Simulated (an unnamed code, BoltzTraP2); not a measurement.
# PbO (Litharge): gap and masses at several levels of theory

Aim: how much do the gap and the masses of PbO (Litharge) depend on the level of theory, and what does each level cost?

Calculated with the unnamed code; DFT LDA, scalar-relativistic, plane waves, PAW, in the first sound run; inputs show where later runs differ.

This is a report of a sequence of runs, with most program output left out.

The database entry behind the starting cell differs from later determinations by our own check (an axis about 0.4 % long against later determinations), so it need not match the best structure at ambient conditions.

## Step 1: Set-up

It takes space group P4/nmm (No. 129, tetragonal). The conventional cell has a = 3.990 Å, b = 3.990 Å, c = 5.010 Å, α = 90.00°, β = 90.00°, γ = 90.00°. Nearest to Pb lie 4 O at 2.33 Å. Nearest to O lie 4 Pb at 2.33 Å. Farther neighbours and most contacts between anions are not listed.

## Step 2: The cell as tabulated

The cell keeps its given size, so that the results do not carry the functional's error in volume. The ions relax in it.

Contents of input.yaml:

```yaml
crystal:
  lattice:
    - [3.99, 0.0, 0.0]
    - [0.0, 3.99, 0.0]
    - [0.0, 0.0, 5.01]
  atoms:
    - { symbol: Pb, position: [0.0, 0.5, 0.24] }
    - { symbol: Pb, position: [0.5, 0.0, 0.76] }
    - { symbol: O, position: [0.0, 0.0, 0.0] }
    - { symbol: O, position: [0.5, 0.5, 0.0] }
kpoints:
  mp_grid: { grid: [8, 8, 6] }
hamiltonian:
  xc: lda
scf:
  occupations: { method: gaussian, width: 0.02 }
output:
  forces: true
  stress: true
  eigenvalues: true
  populations: true
relax:
  adjacent_minimum: "off"
  f_tol: 0.001
  max_steps: 60
```

On the command line:

```bash
$ dft run input.yaml --threads 4 --pin off --max-ram 9216MiB --backend cpu --events-out ev --progress --plain --runs-dir out
```

The job ended after 7 s (4 threads of Arm Neoverse V2, shared host; peak memory 0.42 GiB; 26 s of CPU time).

Step by step:

| step | energy less that of the first step (eV) | largest force component (eV/Å) |
| --- | --- | --- |
| 1 | 0.0000 | 0.6050 |
| 2 | 0.0208 | 0.8502 |
| 3 | -0.0230 | 0.0240 |
| 4 | -0.0231 | 0.0002 |
| 5 | -0.0231 | 0.0002 |

Relaxation step 2 was tried and not accepted.

The run keeps the 16 symmetry operations that it works with, so distortions that break them were not tested.

The atoms that moved most (Å):

| atom | dx | dy | dz | length |
| --- | --- | --- | --- | --- |
| Pb2 | 0.000 | 0.000 | 0.038 | 0.038 |
| Pb1 | 0.000 | 0.000 | -0.038 | 0.038 |

Final coordinates:

```xyz
4
Lattice="3.9900 0.0000 0.0000 0.0000 3.9900 0.0000 0.0000 0.0000 5.0100" Properties=species:S:1:pos:R:3 pbc="T T T"
Pb    0.0000    1.9950    1.1644
Pb    1.9950    0.0000    3.8456
O     0.0000    0.0000    0.0000
O     1.9950    1.9950    0.0000
```

Numbers from this step:

```yaml
free_energy: -24314.5564 eV
pressure: -1.624 GPa
energy_per_atom: -6078.6391 eV
volume_per_atom: 19.94 Å³
vbm_k: 0, 0.125, 0
cbm_k: -0.5, -0.5, 0
gap_on_the_ground_state_mesh: 1.286 eV
direct_gap_on_the_ground_state_mesh: 2.184 eV
```

The relaxation ends 5.8 meV an atom lower, with a largest force component of 2.2e-4 eV/Å.

## Step 3: Effective masses

The curvature is taken from levels at small steps around each extremum, in 13 directions and at two step lengths.

Contents of input.yaml:

```yaml
crystal:
  lattice:
    - [3.99, 0.0, 0.0]
    - [0.0, 3.99, 0.0]
    - [0.0, 0.0, 5.01]
  atoms:
    - { symbol: Pb, position: [0.0, 0.5, 0.2324226733] }
    - { symbol: Pb, position: [0.5, 0.0, 0.7675773267] }
    - { symbol: O, position: [0.0, 0.0, 0.0] }
    - { symbol: O, position: [0.5, 0.5, 0.0] }
kpoints:
  mp_grid: { grid: [8, 8, 6] }
hamiltonian:
  xc: lda
scf:
  occupations: { method: gaussian, width: 0.01 }
  n_extra_bands: 10
output:
  eigenvalues: true
  eigenstates:
    kpoints:
      - [-0.5, -0.5, 0.0]
      - [-0.494919774, -0.5, 0.0]
      - [-0.5, -0.494919774, 0.0]
      - [-0.5, -0.5, 0.00637893]
      - [-0.496407738, -0.496407738, 0.0]
      - [-0.496407738, -0.503592262, 0.0]
      - [-0.496407738, -0.5, 0.004510585]
      - [-0.496407738, -0.5, -0.004510585]
      [... 151 more points cut here ...]
checkpoint:
  read: start.run
  write: ck
  compress: false
  write_wavefunctions: false
  write_every: 100000
```

The job ended after 4.7 s (4 threads; peak memory 0.44 GiB; 18 s of CPU time).

This step gave:

```
gap                             : 1.286 eV
least direct gap at the extrema : 2.364 eV
```

Principal masses from central differences at 0.008 and 0.03 1/Å; none where several bands meet, where no mass tensor could be fitted or where the gap at the point is too small for a parabola. Band extrema:

| band | point | k1 | k2 | k3 | valleys in the zone | degeneracy | E - E_VBM (eV) | direct gap there (eV) | m1 (m_e) | m2 (m_e) | m3 (m_e) | DOS mass of one valley (m_e) | conductivity mass (m_e) | non-parabolicity (1/eV) |
| --- | --- | --- | --- | --- | --- | --- | --- | --- | --- | --- | --- | --- | --- | --- |
| conduction | M | -0.5 | -0.5 | 0 | 1 | 2 | 1.286 | 2.364 | - | - | - | - | - | - |
| conduction | Z | 0 | 0 | -0.5 | 1 | 1 | 1.731 | 2.568 | 0.359 | 0.359 | 9.75 | 1.08 | 0.528 | - |
| valence | Γ-X 0.26 | 0 | 0.1303 | 0 | 4 | 1 | 0 | 2.749 | - | - | - | - | - | - |

The refined gap is 1.286 eV, within a few meV of the value on the ground-state mesh. Spin–orbit coupling is left out, and with these heavy atoms it can move the edges and change the masses.

## Step 4: Self-consistent run, PBE

This step: DFT PBE, scalar-relativistic, plane waves, PAW (unnamed code).

input.yaml, the sections that differ from step 3:

```yaml
hamiltonian:
  xc: pbe
scf:
  occupations: { method: gaussian, width: 0.01 }
output:
  forces: true
  stress: true
  eigenvalues: true
  populations: true
  write_density: true
  write_potential: true
  elf: true
  volumetric_format: npy
# crystal, kpoints: as in step 3
# checkpoint: removed
```

Wall time 1.9 s (4 threads); peak memory 0.42 GiB.

Numbers from this step:

```
free energy                         : -24947.0474 eV
pressure                            : 5.040 GPa
energy per atom                     : -6236.7619 eV
gap on the ground-state mesh        : 1.324 eV
direct gap on the ground-state mesh : 2.281 eV
```

Between step 3 and this run (PBE and other band count) the value for the gap on the ground-state mesh moves from 1.29 eV to 1.32 eV.

## Step 5: Effective masses, PBE

The geometry of step 3 again, with the functional changed.

input.yaml, the sections that differ from step 4:

```yaml
scf:
  occupations: { method: gaussian, width: 0.01 }
  n_extra_bands: 10
output:
  eigenvalues: true
  eigenstates:
    kpoints:
      - [-0.5, -0.5, 0.0]
      - [-0.494919774, -0.5, 0.0]
      - [-0.5, -0.494919774, 0.0]
      - [-0.5, -0.5, 0.00637893]
      - [-0.496407738, -0.496407738, 0.0]
      - [-0.496407738, -0.503592262, 0.0]
      - [-0.496407738, -0.5, 0.004510585]
      - [-0.496407738, -0.5, -0.004510585]
      [... 151 more points cut here ...]
checkpoint:
  read: start.run
  write: ck
  compress: false
  write_wavefunctions: false
  write_every: 100000
# crystal, kpoints, hamiltonian: as in step 4
```

Total energies of two functionals don't compare.

Run time: 4.7 s. Hardware: 4 threads; peak memory 0.43 GiB; 18 s of CPU time.

Numbers from this step:

* free energy: -24947.0475 eV
* gap: 1.322 eV
* least direct gap at the extrema: 2.434 eV

Principal masses from central differences at 0.008 and 0.03 1/Å; none where several bands meet, where no mass tensor could be fitted or where the gap at the point is too small for a parabola. Band extrema:

| band | point | k1 | k2 | k3 | valleys in the zone | degeneracy | E - E_VBM (eV) | direct gap there (eV) | m1 (m_e) | m2 (m_e) | m3 (m_e) | DOS mass of one valley (m_e) | conductivity mass (m_e) | non-parabolicity (1/eV) |
| --- | --- | --- | --- | --- | --- | --- | --- | --- | --- | --- | --- | --- | --- | --- |
| conduction | M | -0.5 | -0.5 | 0 | 1 | 2 | 1.322 | 2.434 | - | - | - | - | - | - |
| conduction | Z | 0 | 0 | -0.5 | 1 | 1 | 1.888 | 2.764 | - | - | - | - | - | - |
| valence | Γ-M 0.17 | 0.0848 | 0.0848 | 0 | 4 | 1 | 0 | 2.741 | 1.41 | 2.24 | 28.8 | 4.5 | 2.53 | - |

The gap goes from 1.29 eV at the first level to 1.32 eV.

## Step 6: Ground state, PBEsol

The same cell under PBEsol, so that only the level of theory changes.

This step: DFT PBEsol, scalar-relativistic, plane waves, PAW (unnamed code).

input.yaml, the sections that differ from step 5:

```yaml
hamiltonian:
  xc: pbesol
scf:
  occupations: { method: gaussian, width: 0.01 }
output:
  forces: true
  stress: true
  eigenvalues: true
  populations: true
  write_density: true
  write_potential: true
  elf: true
  volumetric_format: npy
# crystal, kpoints: as in step 5
# checkpoint: removed
```

It took 2.1 s on 4 threads; peak memory 0.41 GiB.

This step gave:

| Quantity | Value |
| --- | --- |
| free energy | -24630.9037 eV |
| pressure | 1.125 GPa |
| energy per atom | -6157.7259 eV |
| gap on the ground-state mesh | 1.263 eV |
| direct gap on the ground-state mesh | 2.196 eV |

Against step 4 (now PBEsol), the gap on the ground-state mesh goes from 1.32 to 1.26 eV, the pressure goes from 5.04 GPa to 1.13 GPa and the direct gap on the ground-state mesh goes from 2.28 eV to 2.20 eV.

## Step 7: Curvature at the band edges, PBEsol

Against step 5, at the same geometry, the functional changes.

input.yaml, the sections that differ from step 6:

```yaml
scf:
  occupations: { method: gaussian, width: 0.01 }
  n_extra_bands: 10
output:
  eigenvalues: true
  eigenstates:
    kpoints:
      - [-0.5, -0.5, 0.0]
      - [-0.494919774, -0.5, 0.0]
      - [-0.5, -0.494919774, 0.0]
      - [-0.5, -0.5, 0.00637893]
      - [-0.496407738, -0.496407738, 0.0]
      - [-0.496407738, -0.503592262, 0.0]
      - [-0.496407738, -0.5, 0.004510585]
      - [-0.496407738, -0.5, -0.004510585]
      [... 151 more points cut here ...]
checkpoint:
  read: start.run
  write: ck
  compress: false
  write_wavefunctions: false
  write_every: 100000
# crystal, kpoints, hamiltonian: as in step 6
```

Elapsed: 4.5 s, on 4 threads; peak memory 0.44 GiB.

Numbers from this step:

| Property | Result |
| --- | --- |
| gap | 1.260 eV |
| least direct gap at the extrema | 2.369 eV |

Principal masses from central differences at 0.008 and 0.03 1/Å; none where several bands meet, where no mass tensor could be fitted or where the gap at the point is too small for a parabola. Band extrema:

| band | point | k1 | k2 | k3 | valleys in the zone | degeneracy | E - E_VBM (eV) | direct gap there (eV) | m1 (m_e) | m2 (m_e) | m3 (m_e) | DOS mass of one valley (m_e) | conductivity mass (m_e) | non-parabolicity (1/eV) |
| --- | --- | --- | --- | --- | --- | --- | --- | --- | --- | --- | --- | --- | --- | --- |
| conduction | M | -0.5 | -0.5 | 0 | 1 | 2 | 1.26 | 2.369 | - | - | - | - | - | - |
| conduction | Z | 0 | 0 | -0.5 | 1 | 1 | 1.776 | 2.645 | - | - | - | - | - | - |
| valence | Γ-M 0.19 | 0.0946 | 0.0946 | 0 | 4 | 1 | 0 | 2.763 | 1.47 | 1.77 | 14.9 | 3.38 | 2.29 | - |

The gap goes from 1.29 eV at the first level to 1.26 eV.

## Step 8: Ground state, r2SCAN

The same cell under r2SCAN, with the cutoff that its files recommend.

This step: DFT r2SCAN, scalar-relativistic, plane waves, PAW (unnamed code).

input.yaml, the sections that differ from step 7:

```yaml
hamiltonian:
  xc: r2scan
scf:
  occupations: { method: gaussian, width: 0.01 }
output:
  forces: true
  stress: true
  eigenvalues: true
  populations: true
  write_density: true
  write_potential: true
  elf: true
  volumetric_format: npy
# crystal, kpoints: as in step 7
# checkpoint: removed
```

Run time: 4.5 s. Hardware: 4 threads; peak memory 0.59 GiB; 17 s of CPU time.

Numbers from this step:

* free energy: -24978.6475 eV
* pressure: 1.785 GPa
* energy per atom: -6244.6619 eV
* gap on the ground-state mesh: 1.651 eV
* direct gap on the ground-state mesh: 2.688 eV

Against step 6 (now r2SCAN and cutoff 500 eV), the gap on the ground-state mesh goes from 1.26 to 1.65 eV, the pressure goes from 1.13 GPa to 1.78 GPa and the direct gap on the ground-state mesh goes from 2.20 eV to 2.69 eV. The first move goes the expected way: in the generalised Kohn-Sham scheme the meta-GGA's τ-dependent potential widens gaps.

## Step 9: Curvature at the band edges, r2SCAN

input.yaml, the sections that differ from step 8:

```yaml
scf:
  occupations: { method: gaussian, width: 0.01 }
  n_extra_bands: 10
output:
  eigenvalues: true
  eigenstates:
    kpoints:
      - [-0.5, -0.5, 0.0]
      - [-0.494919774, -0.5, 0.0]
      - [-0.5, -0.494919774, 0.0]
      - [-0.5, -0.5, 0.00637893]
      - [-0.496407738, -0.496407738, 0.0]
      - [-0.496407738, -0.503592262, 0.0]
      - [-0.496407738, -0.5, 0.004510585]
      - [-0.496407738, -0.5, -0.004510585]
      [... 204 more points cut here ...]
checkpoint:
  read: start.run
  write: ck
  compress: false
  write_wavefunctions: false
  write_every: 100000
# crystal, kpoints, hamiltonian: as in step 8
```

Run time: 10 s. Hardware: 4 threads; peak memory 0.63 GiB.

This step gave:

```
gap                             : 1.648 eV
least direct gap at the extrema : 2.867 eV
```

Principal masses from central differences at 0.008 and 0.03 1/Å; none where several bands meet, where no mass tensor could be fitted or where the gap at the point is too small for a parabola. Band extrema:

| band | point | k1 | k2 | k3 | valleys in the zone | degeneracy | E - E_VBM (eV) | direct gap there (eV) | m1 (m_e) | m2 (m_e) | m3 (m_e) | DOS mass of one valley (m_e) | conductivity mass (m_e) | non-parabolicity (1/eV) |
| --- | --- | --- | --- | --- | --- | --- | --- | --- | --- | --- | --- | --- | --- | --- |
| conduction | M | -0.5 | -0.5 | 0 | 1 | 2 | 1.648 | 2.867 | - | - | - | - | - | - |
| conduction | Z | 0 | 0 | -0.5 | 1 | 1 | 2.262 | 3.204 | - | - | - | - | - | - |
| conduction | (0,0.28,-0.5) | 0 | 0.2756 | -0.5 | 4 | 1 | 2.625 | 3.583 | 0.377 | 0.561 | 3.76 | 0.927 | 0.638 | - |
| valence | Γ-X 0.20 | 0 | 0.0997 | 0 | 4 | 1 | 0 | 3.054 | - | - | - | - | - | - |

The gap goes from 1.29 eV at the first level to 1.65 eV.

## Step 10: Self-consistent run, LDA with spin–orbit coupling

This step: DFT LDA, spin-orbit coupling, plane waves, PAW (unnamed code).

input.yaml, the sections that differ from step 9:

```yaml
hamiltonian:
  xc: lda
  pseudopotentials: { kind: paw_fr }
scf:
  occupations: { method: gaussian, width: 0.01 }
output:
  forces: true
  stress: true
  eigenvalues: true
  populations: true
magnetization:
  noncollinear: true
  spin_orbit: true
# crystal, kpoints: as in step 9
# checkpoint: removed
```

It took 12 s on 4 threads; peak memory 0.76 GiB.

This step gave:

| Quantity | Value |
| --- | --- |
| free energy | -24387.8734 eV |
| pressure | -1.872 GPa |
| energy per atom | -6096.9684 eV |
| gap on the ground-state mesh | 1.246 eV |
| direct gap on the ground-state mesh | 2.023 eV |

For the gap on the ground-state mesh, step 4 gave 1.32 eV; this run, with LDA spin-orbit, gives 1.25 eV.

## Step 11: Effective masses, LDA with spin–orbit coupling

input.yaml, the sections that differ from step 10:

```yaml
scf:
  occupations: { method: gaussian, width: 0.01 }
  n_extra_bands: 20
output:
  eigenvalues: true
  eigenstates:
    kpoints:
      - [-0.5, -0.5, 0.0]
      - [-0.494919774, -0.5, 0.0]
      - [-0.5, -0.494919774, 0.0]
      - [-0.5, -0.5, 0.00637893]
      - [-0.496407738, -0.496407738, 0.0]
      - [-0.496407738, -0.503592262, 0.0]
      - [-0.496407738, -0.5, 0.004510585]
      - [-0.496407738, -0.5, -0.004510585]
      [... 151 more points cut here ...]
checkpoint:
  read: start.run
  write: ck
  compress: false
  write_wavefunctions: false
  write_every: 100000
# crystal, kpoints, hamiltonian, magnetization: as in step 10
```

It took 54 s on 4 threads; peak memory 1 GiB; 3.6 min of CPU time.

This step gave:

* gap: 1.244 eV
* least direct gap at the extrema: 2.390 eV

[end of part 1 of 2]

[Launcher and loader lines and one remark on files are left out of these logs.]

[Logs are printed without paths, hosts, clocks, repeated set-up lines and the standing remarks that a program may print on its own settings, such as how far it seeks lower states.]

[Hosts, paths, dates, database ids (printed as entryN), source tags and the programs' standing remarks are cut or masked in the printed files.]
